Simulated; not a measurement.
System: ZrTiO4 (P2_12_12).

```xyz
12
Lattice="4.7427 0.0000 0.0000 0.0000 5.1038 0.0000 0.0000 0.0000 5.6507" Properties=species:S:1:pos:R:3 pbc="T T T"
Zr    0.0000    2.5519    2.3848
Zr    2.3714    0.0000    3.2659
Ti    0.0000    0.0000    0.4016
Ti    2.3714    2.5519    5.2491
O     3.4940    0.9028    4.9454
O     3.6201    3.4547    0.7054
O     1.1227    1.6491    0.7054
O     1.2487    4.2010    4.9454
O     1.3432    1.7343    3.6657
O     1.0282    4.2862    1.9850
O     3.7145    0.8176    1.9850
O     3.3996    3.3695    3.6657
```

The cell and positions are those that the Materials Project relaxed with its own functionals (PBE, PBE+U or r2SCAN), kept fixed. At the settings of the band run the largest force is still 0.14 eV/Å.

Gaps computed with an electronic-structure code without a self-energy: LDA 2.67 eV and LDA+SOC 2.67 eV.

Estimate the G0W0@LDA gap with 4×4×4 mesh, 750 empty bands, screening to 180 eV, PAW set soft_1 files.

About 4.43 eV: on its mesh the run moves the gap from 2.67 eV by +1.75 eV. Bands and cutoff are finite, so the gap is not at the basis limit. The miss can reach some tenths of an eV and take either sign; the mesh is an error of its own. The many-body steps are scalar-relativistic: spin-orbit coupling is not in them.

Measured cost of this study's runs, whether or not they are used above (ZrTiO4, 12 atoms), all on 1 × NVIDIA H100 80GB HBM3 (shared by up to 6 runs) with 3 threads of AMD EPYC 7R13 (Zen 3), shared host:

| run | level | k-mesh | cutoff | empty bands | screening cutoff | frequencies | runs | wall time |
| --- | --- | --- | --- | --- | --- | --- | --- | --- |
| SCF and bands | LDA | 6×4×4 | 420 eV | – | – | – | 1 | 15 s |
| G0W0 | LDA | 2×2×2 to 4×4×4 | 420 eV to 1142.9 eV | 123 to 750 | 54 eV to 180 eV | contour deformation; plasmon pole | 7 | 15 s to 6.8 min each |
| SCF and bands | HSE06 | 4×4×4 | 420 eV | – | – | – | 1 | 53 s |
| SCF and bands | r2SCAN | 6×4×4 | 500 eV | – | – | – | 1 | 10 s |
| SCF and bands | LDA, spin-orbit | 6×4×4 | 420 eV | – | – | – | 1 | 9 s |
| G0W0 | HSE06 | 4×4×4 | 420 eV | 348 | 108 eV | contour deformation | 1 | 4.9 min |
| SCF and optical response | LDA | 6×4×4 | 420 eV | – | – | – | 1 | 89 s |
| dielectric response | LDA | 4×4×4 | 420 eV | – | – | – | 1 | 73 s |
| G0W0 | Hartree-Fock | 2×2×2 | 420 eV | 310 | 100 eV | contour deformation | 1 | 2 min |
| SCF and bands | PBE0 | 4×4×4 | 420 eV | – | – | – | 1 | 2 min |
| G0W0 | PBE0 | 4×4×4 | 420 eV | 348 | 108 eV | contour deformation | 1 | 6.9 min |

[Paths, hosts, dates, memory and timing lines, banners, echoed tables and standing remarks are left out of the program output.]

[Logs are printed without paths, hosts, clocks, repeated set-up lines and the standing remarks that a program may print on its own settings, such as how far it seeks lower states.]

[Runs of the session that timed out or met a known fault of the program may be left out.]

[Cells called generated may have been cut or substituted from an entry of the Crystallography Open Database or the Materials Project.]

[Hosts, paths, dates, database ids (printed as entryN), source tags and the programs' standing remarks are cut or masked in the printed files.]
